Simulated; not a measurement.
# CrPbO3: parallel and opposed starts

Does CrPbO3 prefer parallel or opposed moments?

Method: PBE with U = 3.5 eV on Cr d; plane-wave spin-polarised DFT, collinear, PAW, self-consistent single point; PAW set soft_1.

The experiments to compare with:

“Unraveling structural, electronic, and magnetic ambiguities in Pb1-deltaCrO3 with an insulating charge-transfer band structure” (2024, arxiv:2410.11649) quotes from earlier work for PbCrO3, cubic perovskite (earlier literature sample): moment (ordered Cr moment from earlier neutron diffraction) 2.2 μB [literature value quoted from earlier neutron diffraction; measurement temperature not …].

This is a report of a sequence of runs, with most program output left out.

## (1) The starting structure

It takes space group Pm-3m (No. 221, cubic). The conventional cell has a = 4.011 Å, b = 4.011 Å, c = 4.011 Å, α = 90.00°, β = 90.00°, γ = 90.00°. Cr has 6 O at 2.01 Å nearest. Pb has 12 O at 2.84 Å nearest. Nearest to O lie 2 Cr at 2.01 Å. Farther neighbours and most contacts between anions are not listed.

## (2) Order 1, typed as ferro +

The first start has every moment pointing the same way.

input.yaml reads:

```yaml
crystal:
  lattice:
    - [4.0112, 0.0, 0.0]
    - [0.0, 4.0112, 0.0]
    - [0.0, 0.0, 4.0112]
  atoms:
    - { symbol: Cr, position: [0.0, 0.0, 0.0], spin: 3.0 }
    - { symbol: Pb, position: [0.5, 0.5, 0.5] }
    - { symbol: O, position: [0.0, 0.0, 0.5] }
    - { symbol: O, position: [0.0, 0.5, 0.0] }
    - { symbol: O, position: [0.5, 0.0, 0.0] }
magnetization:
  spin_polarized: true
kpoints:
  mp_grid: { grid: [6, 6, 6] }
hamiltonian:
  xc: pbe
  hubbard:
    sites: [{ species: Cr, l: d, u_eff: 3.5 }]
    projectors: ortho-atomic
  pseudopotentials: { kind: paw, paw: { folder: soft_1 } }
scf:
  occupations: { method: fermi_dirac, width: 0.05 }
checkpoint:
  write: ground.run
  compress: false
  write_wavefunctions: false
  write_every: 100000
```

Started as:

```bash
dft run input.yaml --threads 4 --pin off --max-ram 8192MiB --backend cpu --events-out ev --progress --plain --runs-dir out
```

Wall time 3.2 s (4 threads of Intel Xeon at 2.60GHz (Ice Lake), shared host); peak memory 0.44 GiB; 7.8 s of CPU time.

Site moment by atom:

| atom | site moment (μB) |
| --- | --- |
| Cr1 | 2.23 |
| Pb2 | -0.04 |
| O3 | -0.20 |
| O4 | -0.20 |
| O5 | -0.20 |

The run ends ferromagnetic, with moments up to 2.23 μB.

## (3) Order 2, typed as antiferro q=(0,0,1/2) +−

Wavevectors q are in fractions of the reciprocal vectors of the first cell as typed.

Now an order with opposed moments, at the same cutoff and smearing.

To compare like with like, the orbital state of the lowest run so far is carried over.

This order needs a doubled cell of 10 atoms.

input.yaml reads:

```yaml
crystal:
  lattice:
    - [4.0112, 0.0, 0.0]
    - [0.0, 4.0112, 0.0]
    - [0.0, 0.0, 8.0224]
  atoms:
    - { symbol: Cr, position: [0.0, 0.0, 0.0], spin: 3.0 }
    - { symbol: Cr, position: [0.0, 0.0, 0.5], spin: -3.0 }
    - { symbol: Pb, position: [0.5, 0.5, 0.25] }
    - { symbol: Pb, position: [0.5, 0.5, 0.75] }
    - { symbol: O, position: [0.0, 0.0, 0.25] }
    - { symbol: O, position: [0.0, 0.0, 0.75] }
    - { symbol: O, position: [0.0, 0.5, 0.0] }
    - { symbol: O, position: [0.0, 0.5, 0.5] }
    - { symbol: O, position: [0.5, 0.0, 0.0] }
    - { symbol: O, position: [0.5, 0.0, 0.5] }
magnetization:
  spin_polarized: true
kpoints:
  mp_grid: { grid: [6, 6, 3] }
hamiltonian:
  xc: pbe
  hubbard:
    occupation_matrices:
      a0_more:
        matrix:
          - [0.3601, 0.0, 0.0, 0.0, 0.0]
          - [0.0, 0.9114, 0.0, 0.0, 0.0]
          - [0.0, 0.0, 0.9114, 0.0, 0.0]
          - [0.0, 0.0, 0.0, 0.3601, 0.0]
          - [0.0, 0.0, 0.0, 0.0, 0.9114]
      a0_less:
        matrix:
          - [0.2592, 0.0, 0.0, 0.0, 0.0]
          - [0.0, 0.1075, 0.0, 0.0, 0.0]
          - [0.0, 0.0, 0.1075, 0.0, 0.0]
          - [0.0, 0.0, 0.0, 0.2592, 0.0]
          - [0.0, 0.0, 0.0, 0.0, 0.1075]
    sites:
      - { site: 0, l: d, u_eff: 3.5, starting_ns: [{ spin: up, occupation_matrix: a0_more }, { spin: down, occupation_matrix: a0_less }] }
      - { site: 1, l: d, u_eff: 3.5, starting_ns: [{ spin: up, occupation_matrix: a0_less }, { spin: down, occupation_matrix: a0_more }] }
    projectors: ortho-atomic
  pseudopotentials: { kind: paw, paw: { folder: soft_1 } }
scf:
  occupations: { method: fermi_dirac, width: 0.05 }
  lower_state_search: "off"
checkpoint:
  write: ground.run
  compress: false
  write_wavefunctions: false
  write_every: 100000
```

Run time: 3.7 s. Hardware: 4 threads; peak memory 0.71 GiB; 13 s of CPU time.

Site moment by atom:

| atom | site moment (μB) |
| --- | --- |
| Cr1 | 2.20 |
| Cr2 | -2.20 |
| Pb3 | 0.00 |
| Pb4 | 0.00 |
| O5 | 0.00 |
| O6 | 0.00 |
| O7 | -0.17 |
| O8 | 0.17 |
| O9 | -0.17 |
| O10 | 0.17 |

The run ends antiferromagnetic, with moments up to 2.20 μB, 16.4 meV an atom above the first run in free energy.

## (4) Order 3, typed as antiferro q=(1/2,1/2,1/2) +−

A self-consistent run from these starting moments shows which magnetic state they lead to.

The shells start from the occupation matrices of the lowest run so far, in the hope that the orders share one orbital state.

This order needs a doubled cell of 10 atoms.

This run holds the same structure in another cell (a 4.011 → 8.022 Å, b 4.011 → 5.673 Å, c 8.022 → 5.673 Å, α 90.0 → 60.0°, β 90.0 → 45.0°, γ 90.0 → 45.0°).

input.yaml, the sections that differ from step 3:

```yaml
crystal:
  lattice:
    - [8.0224, 0.0, 0.0]
    - [4.0112, 4.0112, 0.0]
    - [4.0112, 0.0, 4.0112]
  atoms:
    - { symbol: Cr, position: [0.0, 0.0, 0.0], spin: 3.0 }
    - { symbol: Cr, position: [0.5, 0.0, 0.0], spin: -3.0 }
    - { symbol: Pb, position: [0.75, 0.5, 0.5] }
    - { symbol: Pb, position: [0.25, 0.5, 0.5] }
    - { symbol: O, position: [0.75, 0.0, 0.5] }
    - { symbol: O, position: [0.25, 0.0, 0.5] }
    - { symbol: O, position: [0.75, 0.5, 0.0] }
    - { symbol: O, position: [0.25, 0.5, 0.0] }
    - { symbol: O, position: [0.25, 0.0, 0.0] }
    - { symbol: O, position: [0.75, 0.0, 0.0] }
kpoints:
  mp_grid: { grid: [3, 6, 6] }
# magnetization, hamiltonian, scf, checkpoint: as in step 3
```

It took 2.1 s on 4 threads; peak memory 0.64 GiB; 7.5 s of CPU time.

Site moment by atom:

| atom | site moment (μB) |
| --- | --- |
| Cr1 | 2.23 |
| Cr2 | -2.23 |
| Pb3 | 0.00 |
| Pb4 | 0.00 |
| O5 | 0.00 |
| O6 | 0.00 |
| O7 | 0.00 |
| O8 | 0.00 |
| O9 | 0.00 |
| O10 | 0.00 |

The run ends antiferromagnetic, with moments up to 2.23 μB, 22.1 meV an atom above the first run in free energy.

## (5) Start 4: antiferro q=(0,1/2,1/2) +−

To compare like with like, the orbital state of the lowest run so far is carried over.

This order needs a doubled cell of 10 atoms.

This run holds the same structure in another cell (a 8.022 → 4.011 Å, b 5.673 → 8.022 Å, α 60.0 → 45.0°, β 45.0 → 90.0°, γ 45.0 → 90.0°).

input.yaml, the sections that differ from step 4:

```yaml
crystal:
  lattice:
    - [4.0112, 0.0, 0.0]
    - [0.0, 8.0224, 0.0]
    - [0.0, 4.0112, 4.0112]
  atoms:
    - { symbol: Cr, position: [0.0, 0.0, 0.0], spin: 3.0 }
    - { symbol: Cr, position: [0.0, 0.5, 0.0], spin: -3.0 }
    - { symbol: Pb, position: [0.5, 0.0, 0.5] }
    - { symbol: Pb, position: [0.5, 0.5, 0.5] }
    - { symbol: O, position: [0.0, 0.75, 0.5] }
    - { symbol: O, position: [0.0, 0.25, 0.5] }
    - { symbol: O, position: [0.0, 0.25, 0.0] }
    - { symbol: O, position: [0.0, 0.75, 0.0] }
    - { symbol: O, position: [0.5, 0.0, 0.0] }
    - { symbol: O, position: [0.5, 0.5, 0.0] }
kpoints:
  mp_grid: { grid: [6, 3, 6] }
# magnetization, hamiltonian, scf, checkpoint: as in step 4
```

Elapsed: 4.1 s, on 4 threads; peak memory 0.76 GiB.

The run ends antiferromagnetic, with moments up to 2.22 μB, 15.9 meV an atom above the first run in free energy.

## (6) Ranking

Lowest of the starts tried; no proof of the ground state. Ranking, by row:

| typed order | final state | order kept | energy over the lowest (meV an atom) | energy (meV a magnetic atom) | largest moment (μB) | net moment (μB a cell) | atoms |
| --- | --- | --- | --- | --- | --- | --- | --- |
| ferro + | ferromagnetic | yes | 0 | 0 | 2.229 | 2.001 | 5 |
| antiferro q=(0,1/2,1/2) +- | antiferromagnetic | yes | 15.94 | 79.7 | 2.221 | 0 | 10 |
| antiferro q=(0,0,1/2) +- | antiferromagnetic | yes | 16.4 | 82.01 | 2.201 | 0 | 10 |
| antiferro q=(1/2,1/2,1/2) +- | antiferromagnetic | yes | 22.13 | 110.6 | 2.227 | 0 | 10 |

## (7) Check by the couplings

Couplings from a run on the lowest state (constrained moments), the nearest shells, then any above a tenth of the largest J:

| pair | distance (Å) | mean J (meV) | range within the shell (meV) |
| --- | --- | --- | --- |
| Cr–Cr | 4.01 | 3.94 | 0 |
| Cr–Cr | 5.67 | 2.19 | 0 |
| Cr–Cr | 6.95 | 1.44 | 0 |
| Cr–Cr | 8.02 | -0.169 | 0 |
| Cr–Cr | 8.97 | 0.0582 | 0 |

With E = −Σ J e·e over ordered pairs, summed pair by pair out to 9.83 Å, the orders cost (meV a magnetic atom):

| typed order | self-consistent | from the couplings |
| --- | --- | --- |
| ferro + | 0.0 | 0.0 |
| antiferro q=(0,1/2,1/2) +- | 79.7 | 68.5 |
| antiferro q=(0,0,1/2) +- | 82.0 | 74.8 |
| antiferro q=(1/2,1/2,1/2) +- | 110.6 | 73.1 |

## (8) Summary of results

```json
{
 "lowest state found": "ferromagnetic (typed ferro +)",
 "largest site moment in that state": "2.23 μB",
 "net moment a cell in that state": "2 μB",
 "next state": "antiferromagnetic, 79.7 meV a magnetic atom higher"
}
```

What this shows: Of the runs that finished, the ferromagnetic state from the start «ferro +» lies lowest, with moments up to 2.23 μB, 80 meV a magnetic atom below the next, an antiferromagnetic state. The moments on Cr change by no more than 2 % between the orders, so they keep their size. The couplings rank the orders otherwise than the self-consistent runs; why was not tested.

Caveats: Only free energies at a smearing of 0.05 eV are compared; with states at the Fermi level the differences shift at zero width. Only 4 distinct end states were reached, which is no proof of the ground state: further patterns and wavevectors are not in the ranking. Computed site moments are spin alone, inside a sphere; measured ones hold the orbital part as well. The cell is a database entry; whether it is the phase that this substance takes at low temperature was not checked, so the results belong to this structure alone. This state has no gap, for one spin at least. Whether the real crystal is a metal was not checked: correlation or a distortion that this level or cell lacks can open a gap in such compounds, and a U can create order in a metal.

Computed beside measured:

| quantity | measured | PBE with U = 3.5 eV on Cr d |
| --- | --- | --- |
| moment (Cr) (μB) | 2.2 | 2.23 (+1.3 %) |

Measured values from arxiv:2410.11649 (2024).

Verdict: The moment is off by +1.3 %. No cell relaxation is part of this session.

[Logs and program files are shortened in this print: banners, set-up blocks, solver, clock and traceback lines can be left out without a mark of their own.]

[Logs are printed without paths, hosts, clocks, repeated set-up lines and the standing remarks that a program may print on its own settings, such as how far it seeks lower states.]

[Hosts, paths, dates, database ids (printed as entryN), source tags and the programs' standing remarks are cut or masked in the printed files.]

[Where a cell is said to come from a database of computed structures, the database is the Materials Project.]
